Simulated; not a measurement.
# The substitutional impurity Ti_Mg in MgO (Fm-3m) at charge +1, part 2 of 2

One charge state (+1) of a substitutional impurity in MgO (Fm-3m), run in a cell of 54 host atoms with 1 Mg taken out and 1 Ti put in.

Plane-wave PAW DFT, r2SCAN; relaxation and single points of a defect supercell at fixed charge in a uniform background.

So far: The starting structure; Geometry, r2SCAN.

### 2. Geometry, r2SCAN (continued)

Level of this step: plane-wave PAW DFT, r2SCAN; relaxation of all atoms of a defect supercell at fixed charge in a uniform background; PAW set soft_1.

Step by step:

```
step  energy less that of the first step (eV)  largest force component (eV/Å)
   1                                   0.0000                          1.9690
   2                                  -0.9568                          0.7810
   3                                  -1.2734                          0.1478
   4                                  -1.2870                          0.2030
   5                                  -1.2472                          0.3350
   6                                  -1.2979                          0.0542
   7                                  -1.2992                          0.0264
   8                                  -1.2996                          0.0280
   9                                  -1.2954                          0.2010
  10                                  -1.2998                          0.0064
```

Relaxation steps 5, 9 were tried and not accepted.

The atoms that moved most (Å, from the sites as typed, ahead of the random displacement, the mean shift of all atoms taken out):

```
atom      dx      dy      dz  length
 O32   0.004   0.088   0.004   0.088
 O46  -0.004  -0.088  -0.004   0.088
Mg37   0.000  -0.014   0.033   0.036
Mg21   0.033  -0.014   0.000   0.036
 Mg9  -0.033   0.014   0.000   0.036
Mg47   0.000   0.014  -0.033   0.036
Mg15  -0.001   0.013   0.033   0.036
Mg53   0.033   0.013   0.000   0.035
```

The largest force component ends at 0.0064 eV/Å, within the tolerance of 0.02 eV/Å. The energy fell by 1.30 eV, counted from the randomly displaced start.

Neighbours of Ti51 at the end:

```
atom  distance (Å)
 O32         2.016
 O46         2.016
 O50         2.098
 O28         2.098
 O34         2.098
 O44         2.099
Mg39         2.998
Mg45         2.998
Mg35         2.999
Mg13         2.999
Mg53         3.008
Mg33         3.008
Mg15         3.008
Mg49         3.008
Mg21         3.008
Mg37         3.008
```

### 3. Single point

The relaxed structure is kept and the sampling changed to a 2×2×2 shifted mesh. This run also reports how far each state near the gap is spread, and the spin density at the nuclei.

The sampling is now a 2×2×2 shifted mesh.

Input file qp1_M1.point/input.yaml:

```yaml
crystal:
  checkpoint: "../qp1_M1.relax.run"
  host: checkpoint
total_charge: 1
basis:
  ecutwfc: 500
  xc_grid: 2
hamiltonian:
  xc: r2scan
  pseudopotentials: { kind: paw, paw: { folder: soft_1 } }
kpoints:
  mp_grid: { grid: [2, 2, 2], shift: [0.5, 0.5, 0.5] }
magnetization:
  spin_polarized: true
  initial_magnetization: 1
  spin_locking: { lock_magnetization: hard }
scf:
  occupations: { method: fermi_dirac, width: 0.01 }
  max_iter: 80
output:
  forces: true
  eigenvalues: true
  charged_corrections:
    epsilon: 3.24
    static_epsilon: 10.37
    defect_position: [0.666667, 0.666667, 0.333333]
  eigenstates: { localisation: true }
  populations: true
  efg: {}
checkpoint:
  read: "../qp1_M1.relax.run"
  write: "../qp1_M1.point.run"
  compress: false
  write_wavefunctions: false
  write_every: 100000
```

Started as:

```console
$ dft run input.yaml --threads 4 --pin off --max-ram 15073MiB --backend cpu --events-out ev --progress --plain --runs-dir out
```

Numbers of over 12 decimals in the logs are rounded to 6 here.

What it wrote:

```text
[...]
crystal.checkpoint: the structure is that of <dir>, a `relax` run, at its step 10: its result, under r2scan at a charge of 1 e; 54 atoms read, 1 with a starting moment; crystal.structure_sha256 for this input is
[...]
Crystal: 54 atoms, lattice volume = 502.776 Å³
Basis set: ecut = 500 eV, 12675 PW (Γ), exchange–correlation on 144×144×144 points (8 copies of the dense FFT grid, shifted against one another)
Bands: 271, of which v1, the nominal top of the filled ones, is band 217 counted from 1 (216 counted from 0)
Symmetry: 1 space group operations
[...]
k-points: 4 of 8 (time reversal used)
[...]
Stability of the state it starts from, as read at its close in the collinear treatment: not read, because the mixer in use, unlike msr1, does not test its closes by its own steps (another_mixer); its run was given moments
Starting moments: Σ|m| = 1 μB on 1 of 54 sites; this step starts from the density that it was given
[...]
SCF iter  11: F=-68043.174957 eV  HF=-68043.174957 eV  |F-HF|=1.54e-9  |Δ(HF+E_count)|=   4.94e-7  Δρ=2.21e-6 (↑2.21e-6 ↓1.99e-6)  dr2=4.54e-8  dr2_τ=1.35e-9  dr2_m=2.00e-9  M=1.000 μB ∫|m|=1.124 μB  ethr=2.31e-11  ⟨swp⟩=4.2  Hψ=9954  notcnv=0
SCF 1 converged in 11 iterations: F = -68043.174957 eV  dr2 = 4.54e-8
[...]
this state was not tested for a lower state beside it, because the mixer in use, unlike msr1, does not test its closes by its own steps (another_mixer; see scf.mixing.algorithm and scf.lower_state_search)
SCF converged after 11 iterations
Magnetization: 1.0000 μB (217.0000 up, 216.0000 down)
Absolute magnetization: 1.1155 μB (∫|ρ↑−ρ↓|, with the PAW one-centre terms)
[...]
Per-site moments (μB) at R_I (Å): [(-4.044188391318082e-5, 0.861525), (-0.000244098, 0.858458), (-3.4182685034864787e-6, 0.868092), [... 51 left out ...]
Free energy (F): -68043.174957 eV
[...]
Internal energy: -68043.174957 eV  (E = F + TS)
E sigma→0 (E₀):  -68043.174957 eV
Fermi energy:    11.777828 (↑ 11.777828, ↓ 10.324414) eV
[...]
--- Forces (eV/Å), atoms counted from 1 ---
  atom   1  Mg     0.00028224    -0.00132659    -0.01149538
  atom   2  O      0.00311671     0.00777645    -0.00141901
  [... 10 atoms left out ...]
  atom  13  Mg     0.00164611     0.00139089    -0.00533210
  [... 14 atoms left out ...]
  atom  28  O     -0.02240946    -0.02757898    -0.03447539
  [... 3 atoms left out ...]
  atom  32  O     -0.03468465    -0.05534406    -0.03760871
  [... 1 atom left out ...]
  atom  34  O      0.02842688     0.02574502     0.02156231
  atom  35  Mg    -0.00276218     0.00097904     0.00323230
  [... 3 atoms left out ...]
  atom  39  Mg    -0.00443974    -0.00450820    -0.00471752
  [... 4 atoms left out ...]
  atom  44  O     -0.02688146    -0.02522658    -0.02324126
  [... 1 atom left out ...]
  atom  46  O      0.03468675     0.05408289     0.03588302
  [... 3 atoms left out ...]
  atom  50  O      0.02185665     0.02760084     0.03236789
  atom  51  Ti    -0.00413285     0.00122671    -0.00085616
  [... 3 atoms left out ...]
  max |Σ_I F_I| component: 2.20e-2 eV/Å
--- PAW observables at the nuclei: V_zz in 10²¹ V/m², potentials from the cell's mean, atoms counted from 1 ---
  [... 24 lines on atoms farther from the defect left out ...]
  atom  13  Mg V_zz =    -0.155322   η = 0.4100   by run symmetry: allowed
            electrostatic potential = -1105.879351 V   contact ρ = 7811.473328 e/Å³   contact ρ_s (e/Å³): all electrons +0.015153, valence +0.014448
  [... 28 lines on atoms farther from the defect left out ...]
  atom  28  O  V_zz =    -1.394920   η = 0.6125   by run symmetry: allowed
[...]
atom  32  O  V_zz =    +0.304141   η = 0.0046   by run symmetry: allowed
[...]
atom  34  O  V_zz =    -1.395431   η = 0.6102   by run symmetry: allowed
[...]
atom  35  Mg V_zz =    -0.154284   η = 0.4102   by run symmetry: allowed
[...]
atom  39  Mg V_zz =    -0.205633   η = 0.3158   by run symmetry: allowed
[...]
atom  44  O  V_zz =    -1.395206   η = 0.6125   by run symmetry: allowed
[...]
atom  46  O  V_zz =    +0.305183   η = 0.0129   by run symmetry: allowed
[...]
atom  50  O  V_zz =    -1.394753   η = 0.6110   by run symmetry: allowed
[...]
atom  51  Ti V_zz =    +5.714632   η = 0.0015   by run symmetry: allowed
[...]
--- Charged-cell corrections in eV (Makov–Payne, q = +1.000 e, ε = 3.240 of the electrons, 10.370 with the ions) ---
[...]
E_corr1          = +0.807157  (monopole, q²α_M/2εL)
  F Makov-Payne    = n/a  (the rows are of the electrons' constant alone; dft place-levels tells what screens the charge)
[...]
--- Band table (eV; the first three rows and the last of 8) ---
[...]
[... further k-points left out ...]
--- Löwdin populations: 54 sites ---
  site symbol       q [e]    m [muB]
     0     Mg      8.4327    -0.0001
     1      O      7.4198    -0.0003
  [... 10 atoms left out ...]
    12     Mg      8.4297     0.0019
  [... 14 atoms left out ...]
    27      O      7.2793     0.0143
  [... 3 atoms left out ...]
    31      O      7.2308    -0.0155
  [... 1 atom left out ...]
    33      O      7.2793     0.0143
    34     Mg      8.4297     0.0019
  [... 3 atoms left out ...]
    38     Mg      8.4298     0.0018
  [... 4 atoms left out ...]
    43      O      7.2794     0.0143
  [... 1 atom left out ...]
    45      O      7.2309    -0.0155
  [... 3 atoms left out ...]
    49      O      7.2793     0.0143
    50     Ti     10.8397     0.9599
  [... 3 atoms left out ...]
  spilling = 0.008241 (of n_electrons = 433.000000)
```

Wall time 3.2 min (4 threads of Intel Xeon Platinum 8259CL at 2.50GHz (Skylake/Cascade Lake), shared host); peak memory 4 GiB; 12 min of CPU time.

Under r2SCAN at a 2×2×2 shifted mesh the largest force component on this structure is 0.06 eV/Å.

States next to the filling edge at the first k-point, on the run's own zero (eigenstates.tsv). The participation number counts the atoms that a state is spread over, of 54; bands count from 0.

| spin | band | energy (eV) | occupation | participation | largest share on | share |
| --- | --- | --- | --- | --- | --- | --- |
| down | 210 | 7.378 | 1.00 | 21.2 | O20 | 0.06 |
| down | 211 | 7.443 | 1.00 | 27.0 | O6 | 0.06 |
| down | 212 | 7.524 | 1.00 | 28.2 | O24 | 0.05 |
| down | 213 | 7.535 | 1.00 | 26.0 | O12 | 0.06 |
| down | 214 | 7.825 | 1.00 | 28.5 | O38 | 0.05 |
| down | 215 | 7.826 | 1.00 | 27.9 | O6 | 0.05 |
| down | 216 | 12.829 | 0.00 | 1.7 | Ti51 | 0.77 |
| down | 217 | 12.832 | 0.00 | 1.7 | Ti51 | 0.77 |
| down | 218 | 13.872 | 0.00 | 1.8 | Ti51 | 0.74 |
| down | 219 | 14.066 | 0.00 | 53.9 | O26 | 0.02 |
| down | 220 | 15.099 | 0.00 | 2.1 | Ti51 | 0.69 |
| up | 211 | 7.439 | 1.00 | 26.7 | O6 | 0.06 |
| up | 212 | 7.520 | 1.00 | 27.8 | O26 | 0.05 |
| up | 213 | 7.530 | 1.00 | 25.8 | O12 | 0.06 |
| up | 214 | 7.821 | 1.00 | 28.3 | O38 | 0.05 |
| up | 215 | 7.824 | 1.00 | 27.9 | O6 | 0.05 |
| up | 216 | 11.257 | 1.00 | 1.6 | Ti51 | 0.78 |
| up | 217 | 12.263 | 0.00 | 1.6 | Ti51 | 0.78 |
| up | 218 | 12.265 | 0.00 | 1.6 | Ti51 | 0.78 |
| up | 219 | 14.040 | 0.00 | 53.3 | Ti51 | 0.03 |
| up | 220 | 14.448 | 0.00 | 2.1 | Ti51 | 0.68 |
| up | 221 | 15.062 | 0.00 | 1.9 | Ti51 | 0.72 |

Under r2SCAN at the first k-point of a 2×2×2 shifted mesh, the highest filled state is spin up, spread over 2 of 54 atoms, and the lowest empty one, 1.01 eV above it, is spin up, spread over 2 of 54 atoms.

Löwdin populations of the atoms near the centre, and their excess over far atoms of the same element, which can also hold differences between inequivalent host sites (the log counts sites from 0):

```
atom  distance from the centre (Å)  electrons  excess
Ti51                          0.00     10.840       -
 O32                          2.02      7.231  -0.189
 O46                          2.02      7.231  -0.189
 O50                          2.09      7.279  -0.141
 O34                          2.10      7.279  -0.141
 O44                          2.10      7.279  -0.141
 O28                          2.10      7.279  -0.141
Mg39                          2.99      8.430  -0.004
```

The largest moments in the atoms' spheres: Ti51 0.69, O34 0.02, O50 0.02, O28 0.02, O44 0.01, O32 -0.01 μB.

Isotropic hyperfine couplings from the contact spin densities (Fermi contact term with core polarisation, no dipolar part), the largest:

| atom | isotope | distance from the centre (Å) | contact spin density (e/Å³) | A (MHz) |
| --- | --- | --- | --- | --- |
| Ti51 | 47Ti | 0.00 | -0.700 | 26.2 |
| O32 | 17O | 2.02 | -0.0301 | 2.7 |
| O46 | 17O | 2.02 | -0.0301 | 2.7 |
| O34 | 17O | 2.10 | 0.0242 | -2.2 |
| O44 | 17O | 2.10 | 0.0242 | -2.2 |
| O28 | 17O | 2.10 | 0.0242 | -2.2 |
| O50 | 17O | 2.09 | 0.0242 | -2.2 |
| O18 | 17O | 4.70 | 0.0141 | -1.3 |
| O12 | 17O | 4.71 | 0.0141 | -1.3 |
| O22 | 17O | 4.70 | 0.0136 | -1.2 |

From the caveats of place-levels on the r2SCAN run of this state at a 2×2×2 shifted mesh, each cut to its opening words:

- charge +1 (1 μB): its alignment with the host at atomic sites is doubtful: the cell is too small to show whether the defect's potential has decayed: take a larger one
- charge +1 (1 μB): flagged: stability check not made

### 4. Results

| Property | Result |
| --- | --- |
| charge | +1 |
| total moment | 1.00 μB, locked in the input |
| energy gained in the first finished relaxation of this state as set up | 1.30 eV, from the randomly displaced start |
| largest displacement from the ideal sites | 0.09 Å |
| neighbours of Ti51 | O 2.02, O 2.02, O 2.10, O 2.10, O 2.10, O 2.10 Å |
| correction by place-levels, image charge and alignment (r2SCAN) | 0.46 eV |
| move of Ti51 off its site | 0.00 Å |
| highest filled state at the first k-point | spin up, spread over 2 of 54 atoms |
| lowest empty state at the first k-point | 1.01 eV above it, spin up, spread over 2 of 54 atoms |
| largest moment in an atom's sphere | 0.69 μB on Ti51 |
| largest contact hyperfine coupling | 26 MHz (47Ti, Ti51) |

What this shows: At charge +1 the cell relaxes by 1.30 eV from its start (a figure that depends in part on that start) in its first finished relaxation; after the last one (r2SCAN) atoms stand up to 0.09 Å from the ideal sites; at the first k-point the highest filled state is spread over 2 of 54 atoms and the lowest empty one lies 1.01 eV above it. place-levels (r2SCAN) holds charge +1 at 1 μB, and puts (+2/+1) at 2.52 eV and (+1/0) at 4.22 eV above the valence top, with a gap of 5.68 eV. The energy fell by 1.300 eV from the randomly displaced start; against the sites as typed, O32 ends farthest off, by 0.09 Å, once the mean shift is taken out. Against a neutral run at the same places, place-levels reads the difference in charge as narrow (0.91 Å where it is widest against the cell, wide from 1.26 Å); the carrier so read can be that of either run. Limits: the images are only 8.9 Å apart; r2SCAN makes the gap too small and tends to spread out bound carriers.

[Logs are printed without paths, hosts, clocks, repeated set-up lines and the standing remarks that a program may print on its own settings, such as how far it seeks lower states.]

[Hosts, paths, dates, database ids (printed as entryN), source tags and the programs' standing remarks are cut or masked in the printed files.]

[A defect's name tells the site on which it was built; relaxed atoms can leave that site.]

[For some hosts the program warned that the k-mesh of the response run may be too coarse for force constants and the static dielectric constant; such warnings are not shown here.]
